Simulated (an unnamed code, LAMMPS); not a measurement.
# Molecular dynamics of amorphous carbon (64 atoms)

Aim: follow amorphous carbon (64 atoms) for a short time with forces from DFT, then look at structure and electrons in the last frame.

Calculated with the unnamed code; Kohn-Sham DFT, revPBE, PAW (set soft_2), plane waves.

Report form: the programs' logs are mostly left out.

## (1) Set-up

The cell holds 64 atoms: 64 C. Its edges and angles: a = 7.590 Å, b = 7.590 Å, c = 7.590 Å, α = 90.0°, β = 90.0°, γ = 90.0°. 64 atoms (64 C) placed at random at 2.92 g/cm³, melted at 6000 K for 10 ps at fixed volume with the Tersoff potential (Tersoff, Phys. Rev. B 39, 5566 (1989)). Quenched from 6000 K to 300 K at 100 K/ps and fixed volume, held 5 ps, then minimised at fixed cell.

Limits known from the start: The quench rate of 100 K/ps far exceeds what a furnace or splat quench reaches, so expect more defects and frozen-in strain than in a real sample. The starting topology of bonds comes from the classical model.

## (2) Making the structure

A classical potential makes the cell.

This step: classical MD, Tersoff potential (Tersoff, Phys. Rev. B 39, 5566 (1989)) (LAMMPS 22 Jul 2025 - Update 4).

Contents of in.lmp:

```
# melt-quench of C64
units metal
atom_style atomic
boundary p p p
region box block 0 7.5903 0 7.5903 0 7.5903
create_box 1 box
mass 1 12.0110   # C
create_atoms 1 random 64 710519 NULL overlap 1.37 maxtry 2000
pair_style tersoff
pair_coeff * * SiCGe.tersoff C
neigh_modify delay 0 every 1 check yes
thermo_style custom step time temp pe press density
thermo_modify norm yes
timestep 0.0005
thermo 100
min_style cg
minimize 1e-4 1e-4 200 2000
reset_timestep 0
velocity all create 6000 710520 mom yes dist gaussian
fix lim all nve/limit 0.05
fix lan all langevin 6000 6000 0.05 710521 zero yes
thermo 500
run 1000 post no
unfix lim
unfix lan
thermo 3333
fix md all nvt temp 6000 6000 0.05
run 20000 post no
unfix md
thermo 11400
fix md all nvt temp 6000 300 0.05
run 114000 post no
unfix md
thermo 5000
fix md all nvt temp 300 300 0.05
run 10000 post no
unfix md
thermo 100
min_style cg
minimize 0 1e-3 2000 20000
write_dump all custom glass.dump id type xs ys zs modify sort id
```

The run is started by

```bash
$ lmp -in in.lmp -log none -nocite
```

## (3) Single point at the start

A single point comes first, to see the forces before anything moves.

Contents of input.yaml:

```yaml
crystal:
  lattice:
    - [7.5903, 0.0, 0.0]
    - [0.0, 7.5903, 0.0]
    - [0.0, 0.0, 7.5903]
  atoms:
    - { symbol: C, position: [0.55973, 0.10922, 0.93931] }
    - { symbol: C, position: [0.29919, 0.79324, 0.92402] }
    - { symbol: C, position: [0.97599, 0.12993, 0.47539] }
    - { symbol: C, position: [0.39601, 0.8968, 0.62913] }
    - { symbol: C, position: [0.04499, 0.49842, 0.5728] }
    - { symbol: C, position: [0.33682, 0.9397, 0.3069] }
    - { symbol: C, position: [0.5227, 0.58484, 0.01647] }
    - { symbol: C, position: [0.39741, 0.355, 0.76654] }
[... 52 atom lines left out ...]
    - { symbol: C, position: [0.72585, 0.58107, 0.62176] }
    - { symbol: C, position: [0.73816, 0.47344, 0.27269] }
    - { symbol: C, position: [0.18099, 0.1676, 0.51977] }
    - { symbol: C, position: [0.26288, 0.33995, 0.42984] }
kpoints:
  mp_grid: { grid: [1, 1, 1] }
hamiltonian:
  xc: revpbe
scf:
  occupations: { method: gaussian, width: 0.05 }
output:
  forces: true
```

The run is started by

```bash
$ dft run input.yaml --threads 4 --pin off --max-ram 8192MiB --backend cpu --events-out ev --progress --plain --runs-dir out
```

Wall time 2 s (4 threads of Arm Neoverse V2, shared host); peak memory 0.54 GiB.

The run gave:

```yaml
free_energy: -16055.7457 eV
free_energy_per_atom: -250.8710 eV/atom
scf_cycles: 9
r_m_s_force_component: 1.429 eV/Å
longest_force: 4.794 eV/Å
fermi_energy: 10.85 eV
```

The r.m.s. force component of 1.4 eV/Å sets the starting point.

Neighbours are counted within 1.85 Å (C-C).

Length of the force by element and coordination:

```csv
element,coordination,atoms,mean length of the force (eV/Å),spread,least,most
C,all,64,2.22,1.10,0.446,4.79
C,3,46,2.56,1.07,0.446,4.79
C,4,18,1.35,0.576,0.815,2.83
```

## (4) Dynamics started at 600 K

Without a thermostat the total energy must stay constant, which tests forces and time step. The time step is 1.0 fs.

Edit input.yaml of step 3 so:

```diff
@@ -15 +15,8 @@
   forces: true
+md:
+  timestep: 1.0
+  n_steps: 112
+  ensemble: nve
+  temperature: 600
+  initial_velocities: maxwell_boltzmann
+  seed: 4022
```

The job ended after 2.4 min (4 threads; peak memory 0.57 GiB).

The program notes that it switched symmetry off.

Rows from the run:

```csv
time (fs),T (K),potential (meV/atom),conserved (meV/atom)
0.0,600,0.0,0.00
7.0,637,-4.8,-0.08
15.0,791,-24.5,-0.19
22.0,702,-13.0,0.05
30.0,829,-29.2,-0.10
37.0,893,-37.4,-0.14
45.0,1000,-51.0,-0.12
52.0,929,-42.0,-0.08
60.0,1098,-63.7,-0.35
67.0,935,-42.7,-0.07
75.0,1052,-57.7,-0.27
82.0,968,-46.9,-0.05
90.0,1015,-52.9,-0.08
97.0,990,-49.7,-0.09
105.0,1071,-60.1,-0.11
112.0,1131,-67.8,-0.26
```

Mean square displacement from the first frame to the last: C 0.11 Å².

Table of mean square displacement by time lag:

```csv
time lag (fs),mean square displacement (Å²)
1.0,1.9e-4
3.0,0.00167
5.0,0.00448
7.0,0.00835
10.0,0.0153
12.0,0.0202
14.0,0.0250
17.0,0.0315
19.0,0.0353
21.0,0.0386
23.0,0.0415
26.0,0.0453
28.0,0.0475
30.0,0.0496
33.0,0.0523
35.0,0.0539
37.0,0.0553
39.0,0.0566
42.0,0.0583
44.0,0.0594
46.0,0.0604
49.0,0.0622
51.0,0.0634
53.0,0.0647
56.0,0.0669
```

Over the second half of 112 fs the temperature averages 1025 K with swings of 55 K r.m.s. The conserved energy stays within 0.40 meV/atom, peak to peak. The atoms reach a mean square displacement of 0.11 Å² at the end; the farthest move is 1.16 Å. The mean temperature of 1025 K lies well off the 600 K of the input: without a thermostat, the energy that the start releases heats the cell. The count of bonds goes from 105 in the first frame to 105 in the last, by one set of cutoffs: 6 pairs passed out of them and 6 came within. The run spans 0.11 ps, too short for its means to be equilibrium values.

## (5) Distances and neighbours late in the run

The g(r) is a mean over the second half; what follows it is taken at the last frame.

Bonds before and after, by the cutoffs listed below:

```csv
pair,bonds before,bonds after,mean before (Å),mean after (Å),spread before (Å),spread after (Å)
C-C,105,105,1.507,1.509,0.070,0.092
```

Density 2.92 g/cm³, 6.833 Å³ an atom.

Mean of 16 frames. Pair distribution function in bins of 0.2 Å:

```csv
r (Å),total
1.20,0.03
1.40,1.87
1.60,1.97
1.80,0.17
2.00,0.08
2.20,0.26
2.40,1.42
2.60,1.85
2.80,1.18
3.00,1.02
3.20,0.90
3.40,0.86
3.60,0.96
```

Bonds by pair of elements; cutoffs follow the first minimum of g(r), held within bounds set by covalent radii, and pairs that aren't listed don't count as bonded:

```csv
pair A-B,cutoff (Å),bonds,mean length (Å),spread (Å),shortest (Å),B about A,A about B
C-C,1.85,105,1.51,0.092,1.30,3.28,3.28
```

How many atoms have how many bonded neighbours:

```csv
element,mean,2,3,4
C,3.28,1,44,19
```

Bond angles, per cent of each kind in bins of 5°:

```csv
angle (°),C-C-C
50–55,0.8
55–60,0.0
60–65,0.0
65–70,0.0
70–75,0.4
75–80,0.0
80–85,0.8
85–90,0.8
90–95,1.2
95–100,6.1
100–105,8.9
105–110,19.4
110–115,18.2
115–120,17.0
120–125,13.0
125–130,5.3
130–135,4.0
135–140,3.2
140–145,0.8
```

Bond angles (no mean is given where the spread exceeds 20°):

```csv
angle,count,mean (°),spread (°)
C-C-C,247,113,12.2
```

Bond length by coordination (bonds to H left out):

```csv
element,coordination,atoms,mean bond length (Å)
C,2,1,1.50
C,3,44,1.48
C,4,19,1.56
```

Rings of the network by King's shortest-path rule, up to 12 atoms, one path for each pair of neighbours; H, halogens, alkali and alkaline-earth atoms are left out, and the last column divides by all other atoms, bonded or not:

```csv
ring size (atoms),rings,per network atom
3,1,0.016
4,1,0.016
5,4,0.062
6,14,0.219
7,13,0.203
8,14,0.219
9,12,0.188
10,6,0.094
11,2,0.031
```

Counting bonds as in the table, 69 % of C atoms have 3 bonded neighbours. The C-C-C angle averages 113° with a spread of 12°. Read as hybridisation, 30 % of the carbon is sp3 and 69 % sp2. Bonds at C atoms with 3 neighbours average 1.48 Å, against 1.56 Å at those with 4. Rings of 6 and 8 atoms are the most common (21 % each of those counted); sizes run from 3 to 11.

## (6) Single point at the last frame

The last frame is solved once more, with the analyses that the dynamics left out.

Contents of input.yaml:

```yaml
crystal:
  lattice:
    - [7.5903, 0.0, 0.0]
    - [0.0, 7.5903, 0.0]
    - [0.0, 0.0, 7.5903]
  atoms:
    - { symbol: C, position: [0.55186, 0.10968, 0.93799] }
    - { symbol: C, position: [0.31132, 0.79846, 0.91045] }
    - { symbol: C, position: [0.93664, 0.14516, 0.43621] }
    - { symbol: C, position: [0.40998, 0.93393, 0.62964] }
    - { symbol: C, position: [0.01497, 0.52751, 0.57312] }
    - { symbol: C, position: [0.39892, 0.9253, 0.31606] }
    - { symbol: C, position: [0.48676, 0.55569, 0.0361] }
    - { symbol: C, position: [0.40834, 0.3602, 0.73918] }
[... 52 atom lines left out ...]
    - { symbol: C, position: [0.71718, 0.59379, 0.61022] }
    - { symbol: C, position: [0.69421, 0.42421, 0.2268] }
    - { symbol: C, position: [0.17987, 0.16218, 0.51584] }
    - { symbol: C, position: [0.23644, 0.32378, 0.43822] }
kpoints:
  mp_grid: { grid: [2, 2, 2] }
hamiltonian:
  xc: revpbe
scf:
  occupations: { method: gaussian, width: 0.05 }
output:
  forces: true
  stress: true
  populations: true
  dos:
    method: { smearing: { sigma: 0.1 } }
    de: 0.1
    projected: { site_lists: { C: [C] } }
  eigenvalues: true
  write_density: true
  write_potential: true
  volumetric_format: npy
  elf: true
```

Run time: 23 s. Hardware: 4 threads; peak memory 2.1 GiB; 91 s of CPU time.

Read from the output:

* free energy: -16061.2495 eV
* free energy per atom: -250.9570 eV/atom
* SCF cycles: 10
* pressure: 5.203 GPa
* r.m.s. force component: 1.613 eV/Å
* longest force: 6.028 eV/Å
* Fermi energy: 10.82 eV
* levels partly filled by over 2 per cent: 4
* spilling of the projection: 0.006202

Neighbours are counted within 1.85 Å (C-C), the cutoffs taken from the dynamics.

Length of the force by element and coordination:

```csv
element,coordination,atoms,mean length of the force (eV/Å),spread,least,most
C,all,64,2.58,1.08,0.778,6.03
C,2,1,2.03,0,2.03,2.03
C,3,44,2.69,1.12,0.778,6.03
C,4,19,2.34,0.965,0.957,4.68
```

The mean of these charges, 0.025 e, is only the charge that the projection spills.

Löwdin charges by element and coordination (they lack the spilled electrons, 0.025 e an atom on average):

```csv
element,coordination,atoms,mean charge (e),spread,least,most
C,all,64,0.0248,0.0241,-0.0406,0.0916
C,2,1,-0.0346,0,-0.0346,-0.0346
C,3,44,0.0197,0.0247,-0.0406,0.0916
C,4,19,0.0397,0.0084,0.0174,0.0511
```

Density of states as counts of states in windows of 1 eV (from the Fermi level), total and the larger projections:

```csv
from (eV),to (eV),total,C p,C s
-14,-13,9.6,5.2,4.4
-13,-12,10.7,6.6,4.0
-12,-11,10.8,7.3,3.4
-11,-10,11.7,8.9,2.7
-10,-9,15.1,12.4,2.6
-9,-8,16.5,14.2,2.1
-8,-7,18.7,16.7,1.9
-7,-6,20.3,18.6,1.5
-6,-5,21.6,20.3,1.3
-5,-4,17.6,16.6,0.9
-4,-3,16.3,15.4,0.8
-3,-2,11.1,10.4,0.6
-2,-1,10.1,9.5,0.5
-1,0,8.3,7.7,0.5
0,1,7.3,6.7,0.5
1,2,9.0,8.0,0.8
2,3,10.3,8.8,1.2
3,4,11.1,9.2,1.4
4,5,10.3,7.8,1.8
```

Between -22 and -14 eV lie 57 more states.

The levels nearest the highest filled one (over half full), pooled over k-points and spins:

```csv
level less the highest filled one (eV),occupation
-0.135,2
-0.0893,2.00
-0.072,1.99
-0.0609,1.98
-0.0374,1.92
0,1.51
0.0605,0.308
0.0629,0.277
0.118,0.008
0.210,0
0.211,0
0.211,0
```

ELF in the ac plane at fractional y = 0.136, with atoms of C within 0.2 Å of it. It is the smooth field of the valence electrons, not physical close to the nuclei.

Ten even steps from '0' (0.02) to '9' (0.91), each cell a mean:
```
000111001674363136641
210000002774353135765
543221002799741025887
687664101599730004752
796476200367631003530
894156100146874213665
466674000015765644664
148984100014424875541
137876422225635876652
567437756657865556875
898448868976752126754
788767658965741014511
764433224668973003545
521000001248975312566
110001111026525631232
345446764337514742101
678868967868965534346
869847968945973236679
869825867723641036579
657756633578730047767
223566411599851048853
```
Columns run along a (7.6 Å), rows up along c (7.6 Å). Atoms in or near the plane, at fractional coordinates: C at (0.55, 0.94), C at (0.94, 0.44), C at (0.95, 0.79), C at (0.63, 0.26), C at (0.21, 0.12), C at (0.14, 0.73), C at (0.63, 0.62), C at (0.51, 0.12), C at (0.18, 0.52).

Electrostatic potential energy in the ac plane at fractional y = 0.136, with atoms of C within 0.2 Å of it. With pseudopotentials it is smooth inside the atoms' cores, unlike the true potential.

Ten even steps from '_' (-58 eV) to '@' (13 eV), each cell a mean:
```
@@@@@@@@@@@@@@@@@@@@++__..**@@@@@@%%%%@@@@
@@@@@@@@@@@@@@@@@@@@++....**@@@@@@%%%%%%@@
%%@@@@@@@@@@@@@@@@@@%%++**%%@@@@@@@@%%##**
==%%%%##%%@@@@@@@@@@%%##%%%%@@@@@@@@##::__
--**--..++@@@@@@@@@@%%##%%@@@@@@@@@@**..__
****____--%%@@@@@@@@@@%%%%%%%%@@@@@@%%++==
@@##==::**@@@@@@@@@@@@%%**==++%%@@@@@@@@%%
@@@@%%##%%@@@@@@@@@@@@%%--__::##%%%%%%@@@@
@@@@%%++++%%@@@@@@@@@@%%==..--##%%%%%%@@@@
@@@@**..__++%%%%%%%%%%%%##**##@@@@%%%%%%%%
##@@**....**%%######====##@@@@@@@@@@**----
++@@%%##**%%%%%%%%##::::**@@@@@@@@%%==____
##@@@@@@@@@@@@@@@@%%**++%%@@@@@@@@@@**::::
@@@@@@@@@@@@@@@@@@@@%%%%##**##@@@@@@%%####
@@@@@@@@@@@@@@@@@@@@@@%%--__--%%@@@@@@@@@@
@@@@@@@@@@@@@@%%%%@@@@##::__::##%%@@@@@@@@
####%%%%######****##****++==**%%@@@@@@@@%%
++==**++..::**++**++....**%%%%@@@@%%****##
++++##==__..**####++__..**@@@@@@@@##====##
%%%%%%##==++%%@@@@##==++##@@@@@@@@%%**++%%
@@@@@@@@%%@@@@@@@@@@##++**%%@@@@@@@@%%%%@@
```
Columns run along a (7.6 Å; values clipped at the 3rd and 97th percentile), rows up along c (7.6 Å). Atoms in or near the plane, at fractional coordinates: C at (0.55, 0.94), C at (0.94, 0.44), C at (0.95, 0.79), C at (0.63, 0.26), C at (0.21, 0.12), C at (0.14, 0.73), C at (0.63, 0.62), C at (0.51, 0.12), C at (0.18, 0.52).

Löwdin charges run from -0.04 to +0.09 e, about a mean that is the spilled charge alone. Within 0.4 eV of the Fermi level the largest share is C p (93 % of the projected weight).

Local excerpt of 10 atoms (numbers count through the whole input) about C22, whose charge lies farthest from its element's mean; x, y, z are measured from there.

```csv
atom,x,y,z,distance (Å),bonds,Löwdin charge (e),Fx,Fy,Fz (eV/Å)
C22,0.00,0.00,0.00,0.00,3,0.09,0.11,-2.14,-2.16
C54,-0.10,1.31,0.37,1.36,3,0.01,-0.57,1.73,-2.10
C15,1.30,-0.72,-0.11,1.49,3,0.03,-0.54,-0.01,1.23
C17,-1.27,-0.95,-0.15,1.59,4,0.04,-0.20,-0.89,0.29
C47,-0.85,-1.61,1.17,2.16,3,0.02,0.20,-0.62,-1.05
C48,1.19,1.93,0.20,2.27,3,0.03,-2.36,1.35,-0.29
C23,-0.58,-0.74,2.22,2.41,3,-0.02,-2.13,0.84,0.66
C13,-1.14,0.58,2.04,2.41,3,0.03,-1.61,-1.34,0.52
C2,1.92,-0.80,-1.36,2.49,3,0.04,-0.77,0.26,3.02
C49,-2.50,-0.17,0.01,2.51,3,0.01,0.45,1.09,-0.27
```

The column of bonds counts only the pairs C-C within 1.85 Å; other neighbours, such as metal atoms beside each other in a compound, aren't counted, and periodic images can show an atom twice.

## (7) Summary of results

```
mean temperature, second half                                : 1025 K
temperature swing, second half                               : 55.07 K
slope of the conserved energy against time, by least squares : -1.007 meV/atom/ps
free energy per atom                                         : -250.9570 eV/atom
pressure                                                     : 5.203 GPa
r.m.s. force component                                       : 1.613 eV/Å
wall time of the 3 DFT runs                                  : 2.8 min
```

In words: Over the second half of 112 fs the temperature averages 1025 K with swings of 55 K r.m.s. The conserved energy stays within 0.40 meV/atom, peak to peak. The mean temperature of 1025 K lies well off the 600 K of the input: without a thermostat, the energy that the start releases heats the cell. The count of bonds goes from 105 in the first frame to 105 in the last, by one set of cutoffs: 6 pairs passed out of them and 6 came within. The run spans 0.11 ps, too short for its means to be equilibrium values. Counting bonds as in the table, 69 % of C atoms have 3 bonded neighbours. Read as hybridisation, 30 % of the carbon is sp3 and 69 % sp2.

Counting bands leaves a spacing of only 0.060 eV (on the run's k-points), which the smearing bridges: 4 levels are partly filled by over 2 %, so a gap, if any, is small at this level.

Caveats: The network of bonds at the start is that of the classical potential that made the cell; in DFT 6 of its 105 bonded pairs passed out of the cutoffs and 6 came within them. The stress is far from hydrostatic: its diagonal is 8.0, 6.3, 1.3 GPa, compression counted positive. The dynamics ran on a 1×1×1 mesh and the single point on 2×2×2, so their forces and energies differ by that too. The pressure of 5.2 GPa is that of one thermal frame at a volume set beforehand, without the kinetic term.

[Logs are printed without paths, hosts, clocks, repeated set-up lines and the standing remarks that a program may print on its own settings, such as how far it seeks lower states.]

[Hosts, paths, dates, database ids (printed as entryN), source tags and the programs' standing remarks are cut or masked in the printed files.]
